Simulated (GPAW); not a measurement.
## Local fields in the dielectric function of ZnSe (Stilleite)

Wanted: the dielectric function of ZnSe (Stilleite), with cost.

Calculated with GPAW 26.7.0; LDA and many-body steps on it, plane waves.

## 1. Starting point

Symmetry: F-43m, No. 216, cubic system. The conventional cell has a = 5.668 Å, b = 5.668 Å, c = 5.668 Å, α = 90.00°, β = 90.00°, γ = 90.00°. Zn has 4 Se at 2.45 Å nearest. Se has 4 Zn at 2.45 Å nearest. Farther neighbours and most contacts between anions are not listed.

Structure file:

```xyz
2
Lattice="0.0000 2.8338 2.8338 2.8338 0.0000 2.8338 2.8338 2.8338 0.0000" Properties=species:S:1:pos:R:3 pbc="T T T"
Zn    0.0000    0.0000    0.0000
Se    1.4169    1.4169    1.4169
```

The cell and positions come from the Crystallography Open Database and are kept as given unless a step says otherwise.

## 2. Empty states on the mesh, 8×8×8 mesh, 60 bands

This step: GPAW 26.7.0; DFT, LDA, plane waves, PAW.

The sums over transitions need many empty states on a uniform mesh; this step solves for them.

run.py reads:

```python
import json
import numpy as np
from gpaw.mpi import world
from gpaw import GPAW

calc = GPAW('gs.gpw').fixed_density(kpts={'size': (8, 8, 8), 'gamma': True},
    nbands=70,
    convergence={'bands': 60},
    txt='nscf.txt')
calc.write('full.gpw', mode='all')
res = {}
kpts = calc.get_ibz_k_points()
res['kpts'] = kpts
res['eigenvalues'] = [calc.get_eigenvalues(kpt=k) for k in range(len(kpts))]
res['n_electrons'] = calc.get_number_of_electrons()

if world.rank == 0:
    with open('result.json', 'w') as f:
        json.dump(res, f, default=lambda x: x.tolist())
```

Launch:

```bash
> mpirun -n 4 gpaw python run.py
```

Numbers of over 12 decimals in the logs are rounded to 6 here.

Log:

```text
Diagonalizing LCAO Hamiltonian
Converting LCAO to pw mode
convergence criteria:
- Maximum integral of absolute [eigenst]ate change: 4e-08 eV^2 / valence electron
maximum number of iterations: 100

SCF iterations
|iter     |     time |      energy | eigst |  dens |
|iter:   1|  |             | +4.29 |       |
|iter:   2|  |             | +2.97 |       |
|iter:   3|  |             | +1.72 |       |
[...]
|iter:  12|  |             | -6.93 |       |
|iter:  13|  |             | -7.36 |       |
|iter:  14|  |             | -7.70c|       |
SCF steps: 14
  __  _  _
 | _ |_)|_||  |
 |__||  | ||/\| - 26.7.0

Input parameters:
  mode=PW(ecut=600.0),
  convergence={'bands': 60},
  gpts=array([24, 24, 24]),
  kpts=MonkhorstPack(size=(8, 8, 8), gamma=True),
  maxiter=100,
  nbands=70,
  occupations=Occupations(name='fermi-dirac', width=0.001, fixmagmom=False),
  parallel={},
  xc=XC(name='LDA')
# Writing to full.gpw (mode='all')
  [... matrices ...]

timing:  # [seconds]
  Total: 0.045  # ━━━━━━━━━━━━━━━━━━━━━━━━━━━━━━━━━━━━━━━━━━━━━━━━━━━━━━━━━━━
```

The job ended after 25 s (4 MPI ranks of Arm Neoverse V1, shared host; peak memory 0.74 GiB).

This step gave:

```
gap                                                           : 1.045 eV
k of the valence top                                          : 0, 0, 0
k of the conduction bottom                                    : 0, 0, 0
least direct gap                                              : 1.045 eV
k points computed                                             : 29
lowest point of the top converged band, above the valence top : 50.4984 eV
```

On this mesh the gap is 1.045 eV.

## 3. RPA response

The response function is computed on a frequency grid, with local fields up to the given cutoff.

This step: linear response, RPA, on LDA, plane waves, PAW.

run.py reads:

```python
import json
import numpy as np
from gpaw.mpi import world
from gpaw.response.df import DielectricFunction

df = DielectricFunction('full.gpw',
    ecut=50,
    nbands=60,
    eta=0.2,
    frequencies={'type': 'nonlinear', 'domega0': 0.05, 'omega2': 10.0},
    intraband=False,
    txt='df.txt')
res = {'optical': {}, 'eels': []}
for d in 'x':
    y0, y = df.get_dielectric_function(direction=d, xc='RPA', filename=None)
    res['optical'][d] = [y0.real, y0.imag, y.real, y.imag]
res['w'] = df.get_frequencies()
for q_c in [[0.125, 0, 0], [0.25, 0, 0], [0.5, 0, 0], [0.75, 0, 0], [1.25, 0, 0]]:
    res['eels'].append(df.get_eels_spectrum(q_c=q_c, xc='RPA', filename=None))

if world.rank == 0:
    with open('result.json', 'w') as f:
        json.dump(res, f, default=lambda x: x.tolist())
```

Launch:

```bash
> mpirun -n 4 gpaw python run.py
```

Log:

```text
Using integrator: PointIntegrator
NonLinearFrequencyDescriptor(from 0.000 to 70.750 eV, 361 points)
Nonperiodic BCs:  [False False False]
Using integrator: PointIntegrator
NonLinearFrequencyDescriptor(from 0.000 to 70.750 eV, 361 points)
Nonperiodic BCs:  [False False False]

Calculating chi0 body with:
    Ground state adapter containing:
    Number of spins: 1
    Number of kpoints: 512
    Number of irreducible kpoints: 29
    Number of completely occupied states: 9
    Number of partially occupied states: 9
    Occupied states memory: 1.8984375 M / cpu

    Linear response parametrization:
    q_c: [0.0, 0.0, 0.0]
    Number of frequency points: 361
    Planewave cutoff: 50.0
    Number of bands: 60
    Number of planewaves: 27
    Broadening (eta): 0.2
    comm.size: 4
    kncomm.size: 4
    blockcomm.size: 1

    Memory estimate of potentially large arrays:
        chi0_wGG: 4.015640 M / cpu
Integrating chi0 body.

Symmetries of q_c:
    Direct symmetries (Uq -> q): 24
    Indirect symmetries (TUq -> q): 24
In total 48 allowed symmetries.

  [... matrices ...]
29 groups of equivalent kpoints. 94.3359375% reduction.

Integral kind: spectral function

Calculating chi0 optical extensions with:
    Ground state adapter containing:
    Number of spins: 1
    Number of kpoints: 512
    Number of irreducible kpoints: 29
    Number of completely occupied states: 9
    Number of partially occupied states: 9
    Occupied states memory: 1.8984375 M / cpu

    Linear response parametrization:
    Number of frequency points: 361
    Planewave cutoff: 50.0
    Number of bands: 60
    Number of planewaves: 27
    Broadening (eta): 0.2
Integrating chi0 head and wings.

Symmetries of q_c:
    Direct symmetries (Uq -> q): 24
    Indirect symmetries (TUq -> q): 24
In total 48 allowed symmetries.

  [... matrices ...]
29 groups of equivalent kpoints. 94.3359375% reduction.

Integral kind: spectral function wings

Calculating chi0 body with:
    Ground state adapter containing:
    Number of spins: 1
    Number of kpoints: 512
    Number of irreducible kpoints: 29
    Number of completely occupied states: 9
    Number of partially occupied states: 9
    Occupied states memory: 1.8984375 M / cpu

    Linear response parametrization:
    q_c: [0.125, 0.0, 0.0]
    Number of frequency points: 361
    Planewave cutoff: 50.0
    Number of bands: 60
    Number of planewaves: 37
    Broadening (eta): 0.2
    comm.size: 4
    kncomm.size: 4
    blockcomm.size: 1

    Memory estimate of potentially large arrays:
        chi0_wGG: 7.541031 M / cpu
Integrating chi0 body.

Symmetries of q_c:
    Direct symmetries (Uq -> q): 6
    Indirect symmetries (TUq -> q): 0
In total 6 allowed symmetries.

  [... matrices ...]
120 groups of equivalent kpoints. 76.5625% reduction.

Integral kind: spectral function

[... 4 further calls ...]
```

Run time: 23 s. Hardware: 4 MPI ranks; peak memory 1.1 GiB.

This step gave:

```
ε at zero frequency           : 8.478
the same without local fields : 9.201
```

The static value is 8.48.

The ε₂ has structure finer than the step of the table below, so its rows give means over 1 eV, whole bins alone (the curve runs from 0 to 39.8 eV). Peaks (eV: height): xx, no local fields 1.0: 3.28, 3.2: 7.75, 4.2: 8.92, 5.2: 15.1, 6.4: 9.52; xx, local fields 1.0: 3.31, 2.2: 3.82, 3.2: 7.48, 4.2: 8.13, 5.2: 12.2, 6.4: 7.57.

RPA, broadening 0.2 eV. Table of ε₂ by photon energy; means over each step:

```tsv
photon energy (eV)	xx, no local fields	xx, local fields
1	1.75	1.76
2	2.18	2.14
3	5.09	4.86
4	6.95	6.32
5	10.5	8.65
6	8.80	7.00
7	7.23	5.85
8	4.91	4.29
9	2.71	2.69
10	2.21	2.13
11	1.45	1.57
12	1.19	1.23
13	0.812	0.918
14	0.645	0.683
15	0.503	0.487
16	0.543	0.472
17	0.412	0.439
18	0.351	0.341
19	0.364	0.409
20	0.334	0.357
21	0.275	0.320
22	0.217	0.260
23	0.215	0.259
24	0.170	0.243
25	0.137	0.211
26	0.159	0.203
27	0.120	0.211
28	0.103	0.186
29	0.102	0.186
30	0.0913	0.164
31	0.0871	0.152
32	0.0760	0.136
33	0.0718	0.136
34	0.0611	0.104
35	0.0709	0.105
36	0.0632	0.0960
37	0.0552	0.0840
38	0.0502	0.0702
39	0.0459	0.0577
```

Optical limit, local fields. Table of loss function, xx by energy loss; read off at these points:

```tsv
energy loss (eV)	loss function, xx
0.0	0
1.0	0.0387
2.0	0.0209
3.0	0.0455
4.0	0.0648
5.0	0.0656
6.0	0.172
7.0	0.155
8.0	0.211
9.0	0.293
10.0	0.363
11.0	0.413
12.0	0.722
13.0	0.809
14.0	1.19
15.0	1.95
15.4	2.36
16.0	1.79
17.0	1.86
17.2	2.08
18.0	1.51
19.0	1.17
19.4	1.38
20.0	1.17
21.0	1.12
22.0	0.846
23.0	0.669
24.0	0.666
25.0	0.568
26.0	0.438
27.0	0.475
28.0	0.389
29.0	0.396
30.0	0.355
31.0	0.310
32.0	0.251
33.0	0.268
34.0	0.187
35.0	0.190
36.0	0.173
37.0	0.148
38.0	0.122
39.0	0.0936
```

The -Im 1/eps(q) has structure finer than the step of the table below, so its rows give means over 2 eV, whole bins alone (the curve runs from 0 to 39.8 eV). Peaks (eV: height): q = 0.240 1/A 15.2: 1.92; q = 0.480 1/A 17.6: 1.56; q = 0.960 1/A 21.4: 1.22; q = 1.440 1/A 25.2: 0.875, 27.0: 0.921; q = 2.400 1/A 27.0: 0.299, 33.0: 0.373, 37.0: 0.403.

RPA, local fields; q along the first reciprocal vector. The -Im 1/eps(q) by energy loss; means over each step:

```tsv
energy loss (eV)	q = 0.240 1/A	q = 0.480 1/A	q = 0.960 1/A	q = 1.440 1/A	q = 2.400 1/A
2	0.0148	0.00504	0.00251	0.00274	0.00135
4	0.0653	0.0404	0.0147	0.0212	0.0131
6	0.126	0.110	0.0584	0.0513	0.0491
8	0.205	0.176	0.135	0.101	0.0668
10	0.378	0.354	0.216	0.168	0.0943
12	0.624	0.556	0.391	0.220	0.0953
14	1.23	1.02	0.562	0.285	0.107
16	1.74	1.40	0.639	0.305	0.114
18	1.41	1.45	0.987	0.416	0.142
20	1.14	1.17	1.02	0.554	0.181
22	0.898	0.991	1.11	0.715	0.203
24	0.700	0.759	0.970	0.755	0.222
26	0.535	0.593	0.847	0.819	0.246
28	0.430	0.440	0.566	0.769	0.261
30	0.355	0.351	0.436	0.661	0.290
32	0.284	0.274	0.319	0.503	0.320
34	0.228	0.231	0.255	0.399	0.338
36	0.211	0.213	0.232	0.312	0.345
38	0.156	0.168	0.183	0.242	0.350
```

## 4. ALDA response

This step: linear response, ALDA, on LDA, plane waves, PAW.

run.py: that of step 3 with these lines changed.

```diff
@@ -14,7 +14,7 @@
 for d in 'x':
-    y0, y = df.get_dielectric_function(direction=d, xc='RPA', filename=None)
+    y0, y = df.get_dielectric_function(direction=d, xc='ALDA', filename=None)
     res['optical'][d] = [y0.real, y0.imag, y.real, y.imag]
 res['w'] = df.get_frequencies()
-for q_c in [[0.125, 0, 0], [0.25, 0, 0], [0.5, 0, 0], [0.75, 0, 0], [1.25, 0, 0]]:
-    res['eels'].append(df.get_eels_spectrum(q_c=q_c, xc='RPA', filename=None))
+for q_c in [[0.5, 0, 0]]:
+    res['eels'].append(df.get_eels_spectrum(q_c=q_c, xc='ALDA', filename=None))
```

Launch:

```bash
> mpirun -n 4 gpaw python run.py
```

Log:

```text
Using integrator: PointIntegrator
NonLinearFrequencyDescriptor(from 0.000 to 70.750 eV, 361 points)
Nonperiodic BCs:  [False False False]
Using integrator: PointIntegrator
NonLinearFrequencyDescriptor(from 0.000 to 70.750 eV, 361 points)
Nonperiodic BCs:  [False False False]

Calculating chi0 body with:
    Ground state adapter containing:
    Number of spins: 1
    Number of kpoints: 512
    Number of irreducible kpoints: 29
    Number of completely occupied states: 9
    Number of partially occupied states: 9
    Occupied states memory: 1.8984375 M / cpu

    Linear response parametrization:
    q_c: [0.0, 0.0, 0.0]
    Number of frequency points: 361
    Planewave cutoff: 50.0
    Number of bands: 60
    Number of planewaves: 27
    Broadening (eta): 0.2
    comm.size: 4
    kncomm.size: 4
    blockcomm.size: 1

    Memory estimate of potentially large arrays:
        chi0_wGG: 4.015640 M / cpu
Integrating chi0 body.

Symmetries of q_c:
    Direct symmetries (Uq -> q): 24
    Indirect symmetries (TUq -> q): 24
In total 48 allowed symmetries.

  [... matrices ...]
29 groups of equivalent kpoints. 94.3359375% reduction.

Integral kind: spectral function

Calculating chi0 optical extensions with:
    Ground state adapter containing:
    Number of spins: 1
    Number of kpoints: 512
    Number of irreducible kpoints: 29
    Number of completely occupied states: 9
    Number of partially occupied states: 9
    Occupied states memory: 1.8984375 M / cpu

    Linear response parametrization:
    Number of frequency points: 361
    Planewave cutoff: 50.0
    Number of bands: 60
    Number of planewaves: 27
    Broadening (eta): 0.2
Integrating chi0 head and wings.

Symmetries of q_c:
    Direct symmetries (Uq -> q): 24
    Indirect symmetries (TUq -> q): 24
[...]
(0,0)   1.00000000  0.99919612  yes
      (1,-1)  0.00000000  0.00000000  yes
      (1,0)   0.00000000  0.00000000  yes
[...]
In total: 0.999991 of the surface norm square is covered on average
      In total: 0.999991 of the surface norm square could be covered on average

    RSHE of atom 1
      (l,m)   max weight  avg weight  included
[...]
In total: 1.000000 of the surface norm square is covered on average
      In total: 1.000000 of the surface norm square could be covered on average

  [... matrices ...]

Calculating chi0 body with:
    Ground state adapter containing:
    Number of spins: 1
    Number of kpoints: 512
    Number of irreducible kpoints: 29
    Number of completely occupied states: 9
    Number of partially occupied states: 9
    Occupied states memory: 1.8984375 M / cpu

    Linear response parametrization:
    q_c: [0.5, 0.0, 0.0]
    Number of frequency points: 361
    Planewave cutoff: 50.0
    Number of bands: 60
    Number of planewaves: 34
    Broadening (eta): 0.2
    comm.size: 4
    kncomm.size: 4
    blockcomm.size: 1

    Memory estimate of potentially large arrays:
        chi0_wGG: 6.367737 M / cpu
Integrating chi0 body.

Symmetries of q_c:
    Direct symmetries (Uq -> q): 6
    Indirect symmetries (TUq -> q): 6
In total 12 allowed symmetries.

  [... matrices ...]
65 groups of equivalent kpoints. 87.3046875% reduction.

Integral kind: spectral function

Calculating ALDA kernel
Calculating f(G)
    Calculating PAW corrections

    RSHE of atom 0
      (l,m)   max weight  avg weight  included
[...]
[... further lines of this kind ...]
      In total: 0.999991 of the surface norm square is covered on average
      In total: 0.999991 of the surface norm square could be covered on average

    RSHE of atom 1
      (l,m)   max weight  avg weight  included
[...]
(4,-2)  0.00000000  0.00000000  yes
      (4,-1)  0.00000000  0.00000000  yes
      In total: 1.000000 of the surface norm square is covered on average
      In total: 1.000000 of the surface norm square could be covered on average
```

The job ended after 8.7 s (4 MPI ranks; peak memory 1.1 GiB; 34 s of CPU time).

This step gave:

| Quantity | Value |
| --- | --- |
| ε at zero frequency | 8.885 |
| the same without local fields | 9.201 |

The static value is 8.89.

The ε₂ has structure finer than the step of the table below, so its rows give means over 1 eV, whole bins alone (the curve runs from 0 to 39.8 eV). Peaks (eV: height): xx, no local fields 1.0: 3.28, 3.2: 7.75, 4.2: 8.92, 5.2: 15.1, 6.4: 9.52; xx, local fields 1.0: 3.41, 2.2: 4.11, 3.2: 8.05, 4.2: 8.91, 5.2: 13.0, 6.4: 7.62.

ALDA, broadening 0.2 eV. Table of ε₂ by photon energy; means over each step:

```tsv
photon energy (eV)	xx, no local fields	xx, local fields
1	1.75	1.82
2	2.18	2.30
3	5.09	5.32
4	6.95	7.03
5	10.5	9.38
6	8.80	7.16
7	7.23	5.85
8	4.91	4.38
9	2.71	2.67
10	2.21	2.15
11	1.45	1.51
12	1.19	1.20
13	0.812	0.867
14	0.645	0.654
15	0.503	0.474
16	0.543	0.482
17	0.412	0.443
18	0.351	0.350
19	0.364	0.406
20	0.334	0.360
21	0.275	0.328
22	0.217	0.264
23	0.215	0.268
24	0.170	0.243
25	0.137	0.204
26	0.159	0.207
27	0.120	0.203
28	0.103	0.173
29	0.102	0.168
30	0.0913	0.144
31	0.0871	0.136
32	0.0760	0.119
33	0.0718	0.112
34	0.0611	0.0868
35	0.0709	0.0924
36	0.0632	0.0826
37	0.0552	0.0721
38	0.0502	0.0610
39	0.0459	0.0527
```

## 5. RPA response, local-field cutoff (8×8×8 mesh, 60 bands, screening to 100 eV, broadening 0.2 eV)

This step: linear response, RPA, on LDA, plane waves, PAW.

run.py: that of step 4 with these lines changed.

```diff
@@ -6,3 +6,3 @@
 df = DielectricFunction('full.gpw',
-    ecut=50,
+    ecut=100,
     nbands=60,
@@ -14,3 +14,3 @@
 for d in 'x':
-    y0, y = df.get_dielectric_function(direction=d, xc='ALDA', filename=None)
+    y0, y = df.get_dielectric_function(direction=d, xc='RPA', filename=None)
     res['optical'][d] = [y0.real, y0.imag, y.real, y.imag]
@@ -18,3 +18,3 @@
 for q_c in [[0.5, 0, 0]]:
-    res['eels'].append(df.get_eels_spectrum(q_c=q_c, xc='ALDA', filename=None))
+    res['eels'].append(df.get_eels_spectrum(q_c=q_c, xc='RPA', filename=None))
```

Launch:

```bash
> mpirun -n 4 gpaw python run.py
```

Log:

```text
Using integrator: PointIntegrator
NonLinearFrequencyDescriptor(from 0.000 to 70.750 eV, 361 points)
Nonperiodic BCs:  [False False False]
Using integrator: PointIntegrator
NonLinearFrequencyDescriptor(from 0.000 to 70.750 eV, 361 points)
Nonperiodic BCs:  [False False False]

Calculating chi0 body with:
    Ground state adapter containing:
    Number of spins: 1
    Number of kpoints: 512
    Number of irreducible kpoints: 29
    Number of completely occupied states: 9
    Number of partially occupied states: 9
    Occupied states memory: 1.8984375 M / cpu

    Linear response parametrization:
    q_c: [0.0, 0.0, 0.0]
    Number of frequency points: 361
    Planewave cutoff: 100.0
    Number of bands: 60
    Number of planewaves: 113
    Broadening (eta): 0.2
    comm.size: 4
    kncomm.size: 4
    blockcomm.size: 1

    Memory estimate of potentially large arrays:
        chi0_wGG: 70.337051 M / cpu
Integrating chi0 body.

Symmetries of q_c:
    Direct symmetries (Uq -> q): 24
    Indirect symmetries (TUq -> q): 24
In total 48 allowed symmetries.

  [... matrices ...]
29 groups of equivalent kpoints. 94.3359375% reduction.

Integral kind: spectral function

Calculating chi0 optical extensions with:
    Ground state adapter containing:
    Number of spins: 1
    Number of kpoints: 512
    Number of irreducible kpoints: 29
    Number of completely occupied states: 9
    Number of partially occupied states: 9
    Occupied states memory: 1.8984375 M / cpu

    Linear response parametrization:
    Number of frequency points: 361
    Planewave cutoff: 100.0
    Number of bands: 60
    Number of planewaves: 113
    Broadening (eta): 0.2
Integrating chi0 head and wings.

Symmetries of q_c:
    Direct symmetries (Uq -> q): 24
    Indirect symmetries (TUq -> q): 24
In total 48 allowed symmetries.

  [... matrices ...]
29 groups of equivalent kpoints. 94.3359375% reduction.

Integral kind: spectral function wings

Calculating chi0 body with:
    Ground state adapter containing:
    Number of spins: 1
    Number of kpoints: 512
    Number of irreducible kpoints: 29
    Number of completely occupied states: 9
    Number of partially occupied states: 9
    Occupied states memory: 1.8984375 M / cpu

    Linear response parametrization:
    q_c: [0.5, 0.0, 0.0]
    Number of frequency points: 361
    Planewave cutoff: 100.0
    Number of bands: 60
    Number of planewaves: 108
    Broadening (eta): 0.2
    comm.size: 4
    kncomm.size: 4
    blockcomm.size: 1

    Memory estimate of potentially large arrays:
        chi0_wGG: 64.250244140625 M / cpu
Integrating chi0 body.

Symmetries of q_c:
    Direct symmetries (Uq -> q): 6
    Indirect symmetries (TUq -> q): 6
In total 12 allowed symmetries.

  [... matrices ...]
65 groups of equivalent kpoints. 87.3046875% reduction.

Integral kind: spectral function
```

Run time: 10 s. Hardware: 4 MPI ranks; peak memory 1.6 GiB.

This step gave:

```
ε at zero frequency           : 8.342
the same without local fields : 9.201
```

The static value is 8.34.

[end of part 1 of 2]

[Paths, hosts, dates, memory and timing lines, banners, echoed tables and standing remarks are left out of the program output.]

[Logs are printed without paths, hosts, clocks, repeated set-up lines and the standing remarks that a program may print on its own settings, such as how far it seeks lower states.]

[Runs of the session that timed out or met a known fault of the program may be left out.]

[Hosts, paths, dates, database ids (printed as entryN), source tags and the programs' standing remarks are cut or masked in the printed files.]
